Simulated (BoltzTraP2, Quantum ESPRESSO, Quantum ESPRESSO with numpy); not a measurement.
# Band extrema and thermoelectric coefficients of GaN, part 2 of 3

Aim: where do the bands of GaN have their extrema, how heavy are electrons and holes, and what Seebeck coefficient follows?

Quantum ESPRESSO 7.5; DFT PBEsol, scalar-relativistic, plane waves, PseudoDojo norm-conserving pseudopotentials.

So far, gap on the ground-state mesh (eV): step 2 (a first look on a coarse mesh) 1.95; step 3 (ground state) 1.95.

The database entry behind the starting cell differs from later determinations by our own check (about 0.3 % short, ideal inner coordinate), so it need not match the best structure at ambient conditions.

**6. Transport from the interpolated bands**

Boltzmann transport with one relaxation time: doping only moves the chemical potential, and τ drops out of the Seebeck and Hall coefficients.

This step: DFT PBEsol, scalar-relativistic, plane waves, PseudoDojo norm-conserving pseudopotentials (Quantum ESPRESSO with numpy post-processing).

Numbers from this step:

| Quantity | Value |
| --- | --- |
| hole density-of-states mass at 300 K | 2.37 m_e, all valleys |
| electron density-of-states mass at 300 K | 0.178 m_e, all valleys; rough where light |
| gap used | 1.949 eV |

Rigid bands, constant relaxation time; rows that the mesh does not resolve are left out; y agrees with x. Transport, by row, the first 40 of 46 rows:

```
T (K)  doping (cm^-3, + holes)  mu - E_VBM (eV)  S x (uV/K)  S z (uV/K)  sigma/tau x (1/(Ω m s))  sigma/tau z (1/(Ω m s))  kappa_e/tau x (W/(m K s))  kappa_e/tau z (W/(m K s))  S² sigma/tau x (W/(m K² s))  S² sigma/tau z (W/(m K² s))  R_H, B along z (cm³/C)  Lorenz number (1e-8 V²/K²)  conductivity mass (m_e)  minority/majority carriers  mean S with tau ~ 1/DOS (uV/K)
  300                 -1.00e21            3.148        -8.6        -9.1                  6.00e19                  6.62e19                    4.38e14                    4.83e14                       4.41e9                       5.45e9                -0.00624                        2.43                    0.454                    1.20e-54                            -0.1
  300                 -3.00e20            2.622       -15.5       -16.1                  2.58e19                  2.84e19                    1.89e14                    2.07e14                       6.25e9                       7.35e9                 -0.0208                        2.44                    0.317                    2.70e-45                            -3.6
  300                 -1.00e20             2.32       -28.8       -28.6                  1.10e19                  1.20e19                    7.87e13                    8.62e13                       9.06e9                       9.85e9                 -0.0624                        2.39                    0.249                    9.70e-40                           -11.3
  300                 -3.00e19            2.129         -58         -58                  3.86e18                  4.22e18                    2.67e13                    2.92e13                      1.30e10                      1.42e10                  -0.208                        2.31                    0.212                    5.20e-36                           -34.2
  300                 -1.00e19            2.034      -107.2      -107.2                  1.39e18                  1.53e18                    8.89e12                    9.67e12                      1.60e10                      1.75e10                  -0.627                        2.12                    0.196                    6.20e-34                           -72.2
  300                 -3.00e18            1.974      -186.2      -187.2                  4.34e17                  4.73e17                    2.56e12                    2.79e12                      1.50e10                      1.66e10                   -2.09                        1.97                    0.189                    2.10e-32                          -142.1
  300                 -1.00e18            1.937      -272.2      -273.1                  1.47e17                  1.59e17                    8.35e11                    9.10e11                      1.09e10                      1.19e10                   -6.28                         1.9                    0.187                    2.70e-31                          -224.5
  300                 -1.00e17            1.873      -466.4      -467.2                  1.48e16                  1.60e16                    8.24e10                    8.99e10                       3.22e9                       3.50e9                   -62.8                        1.86                    0.185                    3.10e-29                          -416.8
  300                  1.00e17           0.1764         803       818.8                  2.01e15                  1.44e15                    1.17e10                     9.56e9                       1.30e9                       9.68e8                    99.1                        2.02                     1.55                    3.20e-29                           751.1
  300                  1.00e18           0.1167       604.7       620.4                  2.01e16                  1.44e16                    1.17e11                    9.56e10                       7.35e9                       5.56e9                    9.91                        2.02                     1.55                    3.20e-31                           552.8
  300                  3.00e18           0.0881       510.2         526                  6.03e16                  4.33e16                    3.53e11                    2.87e11                      1.57e10                      1.20e10                     3.3                        2.02                     1.55                    3.50e-32                           458.4
  300                  1.00e19           0.0563       407.2       423.1                  2.01e17                  1.45e17                    1.18e12                    9.60e11                      3.33e10                      2.59e10                   0.984                        2.03                     1.55                    3.10e-33                           355.8
  300                  3.00e19            0.026       314.6       330.8                  6.00e17                  4.35e17                    3.57e12                    2.90e12                      5.94e10                      4.76e10                   0.323                        2.05                     1.55                    3.20e-34                           264.1
  300                  1.00e20          -0.0117       218.1       234.9                  1.98e18                  1.47e18                    1.22e13                    9.93e12                      9.42e10                      8.11e10                  0.0925                         2.1                     1.56                    2.20e-35                           170.5
  300                  3.00e20          -0.0574       142.3       158.6                  5.80e18                  4.59e18                    3.77e13                    3.13e13                      1.17e11                      1.15e11                  0.0286                         2.2                     1.57                    1.30e-36                           101.8
  300                  1.00e21           -0.139        80.2        89.2                  1.91e19                  1.73e19                    1.29e14                    1.16e14                      1.23e11                      1.38e11                 0.00861                        2.25                     1.52                    1.60e-38                            58.2
  600                 -3.00e20            2.616       -31.6       -31.5                  2.57e19                  2.82e19                    3.69e14                    4.06e14                      2.57e10                      2.80e10                 -0.0209                        2.39                    0.319                    9.70e-23                            -7.2
  600                 -1.00e20            2.312       -56.6       -56.8                  1.08e19                  1.18e19                    1.49e14                    1.63e14                      3.45e10                      3.82e10                 -0.0628                         2.3                    0.253                    1.10e-19                           -23.5
  600                 -3.00e19            2.115      -108.7      -108.9                  3.74e18                  4.09e18                    4.73e13                    5.18e13                      4.42e10                      4.85e10                  -0.209                        2.11                    0.219                    1.60e-17                           -67.8
  600                 -1.00e19            2.007      -179.6      -179.7                  1.33e18                  1.45e18                    1.56e13                    1.71e13                      4.28e10                      4.68e10                  -0.629                        1.96                    0.206                    3.80e-16                          -132.5
  600                 -3.00e18            1.925      -272.9      -273.2                  4.08e17                  4.46e17                    4.61e12                    5.03e12                      3.04e10                      3.33e10                    -2.1                        1.88                    0.201                    6.20e-15                          -221.8
  600                 -1.00e18            1.862      -364.3      -364.6                  1.37e17                  1.50e17                    1.53e12                    1.67e12                      1.82e10                      1.99e10                   -6.29                        1.85                    0.199                    6.30e-14                          -311.8
  600                 -1.00e17             1.74      -561.2      -561.6                  1.38e16                  1.50e16                    1.52e11                    1.66e11                       4.34e9                       4.74e9                     -63                        1.84                    0.198                    6.60e-12                          -508.1
  600                  1.00e17           0.4097       905.1       923.2                  1.94e15                  1.62e15                    2.30e10                    2.01e10                       1.59e9                       1.38e9                    89.2                           2                     1.54                    6.70e-12                           853.2
  600                  1.00e18           0.2906       706.8       724.8                  1.94e16                  1.62e16                    2.30e11                    2.01e11                       9.71e9                       8.49e9                    8.92                           2                     1.54                    6.70e-14                           654.9
  600                  3.00e18           0.2337       612.2       630.2                  5.83e16                  4.85e16                    6.90e11                    6.02e11                      2.18e10                      1.93e10                    2.97                           2                     1.54                    7.40e-15                           560.3
  600                  1.00e19            0.171       508.7       526.7                  1.94e17                  1.62e17                    2.30e12                    2.01e12                      5.03e10                      4.49e10                   0.891                           2                     1.54                    6.60e-16                             457
  600                  3.00e19           0.1129       414.8       432.6                  5.82e17                  4.87e17                    6.91e12                    6.04e12                      1.00e11                      9.11e10                   0.296                           2                     1.54                    7.20e-17                           363.6
  600                  1.00e20           0.0464       313.7       330.9                  1.94e18                  1.64e18                    2.31e13                    2.03e13                      1.90e11                      1.79e11                  0.0881                        2.01                     1.53                    5.90e-18                           264.3
  600                  3.00e20          -0.0222       225.8       241.2                  5.78e18                  5.03e18                    7.01e13                    6.21e13                      2.95e11                      2.93e11                   0.029                        2.03                     1.53                    5.20e-19                             181
  600                  1.00e21          -0.1229       140.1       149.9                  1.92e19                  1.79e19                    2.41e14                    2.22e14                      3.77e11                      4.02e11                 0.00869                        2.08                      1.5                    2.20e-20                           106.1
  900                 -3.00e20            2.607       -47.4       -47.3                  2.54e19                  2.79e19                    5.34e14                    5.87e14                      5.71e10                      6.24e10                  -0.021                        2.34                    0.323                    4.50e-15                           -11.8
  900                 -1.00e20            2.298       -83.5       -83.8                  1.05e19                  1.15e19                    2.07e14                    2.27e14                      7.33e10                      8.10e10                 -0.0632                        2.19                     0.26                    7.20e-13                             -39
  900                 -3.00e19             2.09      -149.9      -150.2                  3.59e18                  3.93e18                    6.45e13                    7.08e13                      8.07e10                      8.86e10                  -0.211                           2                    0.228                    3.50e-11                           -99.3
  900                 -1.00e19            1.964      -229.7      -229.9                  1.26e18                  1.38e18                    2.14e13                    2.35e13                      6.63e10                      7.27e10                  -0.632                         1.9                    0.217                    5.30e-10                          -175.8
  900                 -3.00e18            1.855      -327.4      -327.7                  3.85e17                  4.20e17                    6.40e12                    7.01e12                      4.12e10                      4.52e10                   -2.11                        1.85                    0.213                     7.20e-9                          -271.8
  900                 -1.00e18            1.766      -420.3      -420.6                  1.29e17                  1.41e17                    2.13e12                    2.33e12                      2.28e10                      2.49e10                   -6.33                        1.84                    0.212                     6.90e-8                            -364
  900                 -1.00e17            1.585      -617.9      -618.2                  1.29e16                  1.41e16                    2.13e11                    2.33e11                       4.94e9                       5.40e9                   -63.3                        1.83                    0.211                     7.10e-6                          -561.3
  900                  1.00e17           0.6651       962.4       976.6                  1.93e15                  1.73e15                    3.40e10                    3.10e10                       1.79e9                       1.65e9                    87.5                        1.97                     1.51                     7.10e-6                           906.3
  900                  1.00e18           0.4865       764.1       778.3                  1.93e16                  1.73e16                    3.35e11                    3.04e11                      1.13e10                      1.05e10                    8.75                        1.93                     1.51                     7.10e-8                           714.3
```

Mean of the diagonal. Seebeck coefficient against p-type doping:

```
p-type doping (cm^-3)  300 K (μV/K)  600 K (μV/K)  900 K (μV/K)
               1.0e17           808           911           967
               1.0e18           610           713           769
               3.0e18           516           618           674
               1.0e19           412           515           571
               3.0e19           320           421           476
               1.0e20           224           319           374
               3.0e20           148           231           282
               1.0e21          83.2           143           187
```

Density of states against energy, zero at the valence-band maximum; read off at these points:

```
energy (eV)  density of states (states/eV/cell)
      -1.48                                4.04
      -1.40                                3.38
      -1.20                                2.63
      -1.00                                2.16
      -0.80                                1.58
      -0.60                                1.21
      -0.40                               0.916
      -0.20                               0.598
       0.00                               0.039
       0.20                                   0
       0.40                                   0
       0.60                                   0
       0.80                                   0
       1.00                                   0
       1.20                                   0
       1.40                                   0
       1.60                                   0
       1.80                                   0
       2.00                               0.006
       2.20                               0.019
       2.40                              0.0300
       2.60                               0.042
       2.80                              0.0480
       3.00                               0.068
       3.20                               0.078
       3.40                               0.104
```

Settings: bands on 24×24×12 points, 2657 star functions (5 a point), sums on 135×135×72; no shift of the gap.

The thermal density-of-states mass of electrons, 0.18 mₑ, agrees with 0.17 mₑ from the curvature and the valley count.

Measured cost of this study's runs, whether or not they are used above (Quantum ESPRESSO's pw.x, PBEsol, GaN, 4 atoms, cutoff 84 Ry), all on 8 MPI ranks of Arm Neoverse V2, shared host:

| run | k-mesh | dense mesh | wall time |
| --- | --- | --- | --- |
| SCF | 6×6×4 | – | 4.6 s |
| SCF | 12×12×6 | – | 20 s |
| states at fixed density | 24×24×12 | 24×24×12 | 41 s |
| bands at fixed density | – | – | 11 s |

Each time is that of one step. Some steps read the files of earlier runs, which need not all be listed here.

(Part 2 of 3 ends here.)

[Launcher and loader lines and one remark on files are left out of these logs.]

[Logs are printed without paths, hosts, clocks, repeated set-up lines and the standing remarks that a program may print on its own settings, such as how far it seeks lower states.]

[Hosts, paths, dates, database ids (printed as entryN), source tags and the programs' standing remarks are cut or masked in the printed files.]
